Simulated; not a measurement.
# Lattice dynamics of SrVO3 (Pm-3m), part 4 of 4

Wanted: phonon frequencies of SrVO3 (Pm-3m) and what follows from them.

DFT PBEsol, scalar-relativistic, plane waves, PAW; PAW set soft_1.

So far, highest frequency on the path or at a solved wavevector (cm⁻¹): step 5 (response at finite wavevector) 761.

## 6. Another isotope, element O, natural mass 15.999 amu (continued)

The same force constants with the mass of O changed from 15.999 to 17.999 u (phonopy, no LO-TO term). Both lists are sorted by frequency; levels can cross, so a row need not hold one and the same mode. Modes under 3 cm⁻¹ are left out. Isotope shifts, by row, the first 40 of 57 rows:

```
       q  rank  natural mass (cm⁻¹)  changed mass (cm⁻¹)
   0 0 0     4                161.3                158.8
   0 0 0     5                161.3                158.8
   0 0 0     6                161.3                158.8
   0 0 0     7                339.4                  320
   0 0 0     8                339.4                  320
   0 0 0     9                339.4                  320
   0 0 0    10                361.1                351.2
   0 0 0    11                361.1                351.2
   0 0 0    12                361.1                351.2
   0 0 0    13                573.5                540.8
   0 0 0    14                573.5                540.8
   0 0 0    15                573.5                540.8
0 0 0.25     1                86.27                85.61
0 0 0.25     2                86.27                85.61
0 0 0.25     3                132.9                132.4
0 0 0.25     4                167.7                164.7
0 0 0.25     5                167.7                164.7
0 0 0.25     6                226.7                221.5
0 0 0.25     7                341.4                322.7
0 0 0.25     8                341.4                322.7
0 0 0.25     9                353.1                333.2
0 0 0.25    10                353.1                340.8
0 0 0.25    11                353.4                340.8
0 0 0.25    12                470.5                455.8
0 0 0.25    13                560.4                528.5
0 0 0.25    14                560.4                528.5
0 0 0.25    15                608.4                573.6
0 0 -0.5     1                115.4                115.4
0 0 -0.5     2                115.4                115.4
0 0 -0.5     3                165.7                162.6
0 0 -0.5     4                165.7                162.6
0 0 -0.5     5                168.2                168.1
0 0 -0.5     6                  269                262.1
0 0 -0.5     7                351.2                332.4
0 0 -0.5     8                351.2                332.4
0 0 -0.5     9                352.6                337.2
0 0 -0.5    10                352.6                337.2
0 0 -0.5    11                  363                342.2
0 0 -0.5    12                543.1                  513
0 0 -0.5    13                543.9                  513
```

A mode of this element alone would shift by -5.72 %. The highest zone-centre frequency without the field goes from 573.5 to 540.8 cm⁻¹ (-5.7 %). The product of the frequency ratios over all optical modes at Γ is 0.617; the product rule, (m/m′)^(3k/2) (M′/M)^(3/2) with k = 3 such atoms and M the mass of the cell, gives 0.617.

## 7. Isotope substitution, element Sr, natural mass 87.62 amu

The same for Sr, from 87.62 to 85.91 u.

The same force constants with the mass of Sr changed from 87.620 to 85.909 u (phonopy, no LO-TO term). Both lists are sorted by frequency; levels can cross, so a row need not hold one and the same mode. Modes under 3 cm⁻¹ are left out. Isotope shifts, by row, the first 40 of 57 rows:

```
       q  rank  natural mass (cm⁻¹)  changed mass (cm⁻¹)
   0 0 0     4                161.3                162.1
   0 0 0     5                161.3                162.1
   0 0 0     6                161.3                162.1
   0 0 0     7                339.4                339.4
   0 0 0     8                339.4                339.4
   0 0 0     9                339.4                339.4
   0 0 0    10                361.1                361.1
   0 0 0    11                361.1                361.1
   0 0 0    12                361.1                361.1
   0 0 0    13                573.5                573.5
   0 0 0    14                573.5                573.5
   0 0 0    15                573.5                573.5
0 0 0.25     1                86.27                86.87
0 0 0.25     2                86.27                86.87
0 0 0.25     3                132.9                134.1
0 0 0.25     4                167.7                168.2
0 0 0.25     5                167.7                168.2
0 0 0.25     6                226.7                226.9
0 0 0.25     7                341.4                341.4
0 0 0.25     8                341.4                341.4
0 0 0.25     9                353.1                353.1
0 0 0.25    10                353.1                353.1
0 0 0.25    11                353.4                353.4
0 0 0.25    12                470.5                470.5
0 0 0.25    13                560.4                560.4
0 0 0.25    14                560.4                560.4
0 0 0.25    15                608.4                608.4
0 0 -0.5     1                115.4                116.6
0 0 -0.5     2                115.4                116.6
0 0 -0.5     3                165.7                165.7
0 0 -0.5     4                165.7                165.7
0 0 -0.5     5                168.2                169.8
0 0 -0.5     6                  269                  269
0 0 -0.5     7                351.2                351.2
0 0 -0.5     8                351.2                351.2
0 0 -0.5     9                352.6                352.6
0 0 -0.5    10                352.6                352.6
0 0 -0.5    11                  363                  363
0 0 -0.5    12                543.1                543.1
0 0 -0.5    13                543.9                543.9
```

A mode of this element alone would shift by +0.99 %. The highest zone-centre frequency without the field goes from 573.5 to 573.5 cm⁻¹ (+0.0 %). The product of the frequency ratios over all optical modes at Γ is 1.016; the product rule, (m/m′)^(3k/2) (M′/M)^(3/2) with k = 1 such atoms and M the mass of the cell, gives 1.016.

## 8. Results

* space group after relaxation (within 0.01 Å): Pm-3m
* volume per atom: 11.1 Å³
* electronic character: no gap on this mesh
* highest optical mode at the zone centre (no LO-TO term): 574 cm⁻¹
* lowest optical zone-centre mode: 161 cm⁻¹
* lowest mode on the q mesh (acoustic modes at Γ apart): 86.3 cm⁻¹
* highest frequency on the path or at a solved wavevector: 761 cm⁻¹
* zero-point energy per atom: 63.5 meV
* heat capacity at 300 K: 19.6 J/(mol atoms K)
* vibrational entropy at 300 K: 19.5 J/(mol atoms K)
* Debye temperature (second moment): 710 K
* imaginary modes on the 4×4×4 q mesh: none

**Reading.** The structure is a minimum as far as tested: no mode is imaginary at the 10 irreducible wavevectors of the 4×4×4 mesh, and the softest away from the acoustic zeros lies at 86 cm⁻¹. The optical modes at Γ span 161 to 574 cm⁻¹. The highest mode in this list at Γ, 573.5 cm⁻¹, is mostly motion of O (100 % of the kinetic energy). Some magnetic starts kept moments in single points, but the one carried on lost them, and the others were not relaxed, so the runs shown are non-magnetic; if the real compound is magnetic, its cell and modes can differ much. With no gap, or one that is small against the smearing, the frequencies hang on the k mesh and the smearing, most of all near Kohn anomalies. The phonon runs are without spin polarisation, although the cell has an odd electron count. The PAW files were made for PBE and serve the other functionals too. These are harmonic frequencies at zero temperature: anharmonic shifts, linewidths and thermal expansion are left out.

Measured cost of this study's runs, whether or not they are used above (SrVO3, cutoff 420 eV), all on 4 threads of Arm Neoverse V2, shared host:

| run | level | atoms | k-mesh | q-mesh | wall time |
| --- | --- | --- | --- | --- | --- |
| SCF | PBEsol, spin-polarised | 5 | 8×8×8 | – | 3.5 s |
| SCF | PBEsol, spin-polarised | 10 | 8×8×8 | – | 11 s |
| SCF | PBEsol, spin-polarised | 10 | 8×8×4 | – | 8.7 s |
| SCF | PBEsol, spin-polarised | 5 | 6×6×6 | – | 2 s |
| cell relaxation | PBEsol, spin-polarised | 5 | 10×10×10 | – | 17 s |
| cell relaxation | PBEsol, spin-polarised | 5 | 12×12×12 | – | 15 s |
| DFPT phonons | PBEsol | 5 | 12×12×12 | – | 55 s |
| DFPT phonons | PBEsol | 5 | 12×12×12 | 4×4×4 | 26 min |
| SCF | PBEsol | 5 | 12×12×12 | – | 1.8 s |

[Logs are printed without paths, hosts, clocks, repeated set-up lines and the standing remarks that a program may print on its own settings, such as how far it seeks lower states.]

[Hosts, paths, dates, database ids (printed as entryN), source tags and the programs' standing remarks are cut or masked in the printed files.]
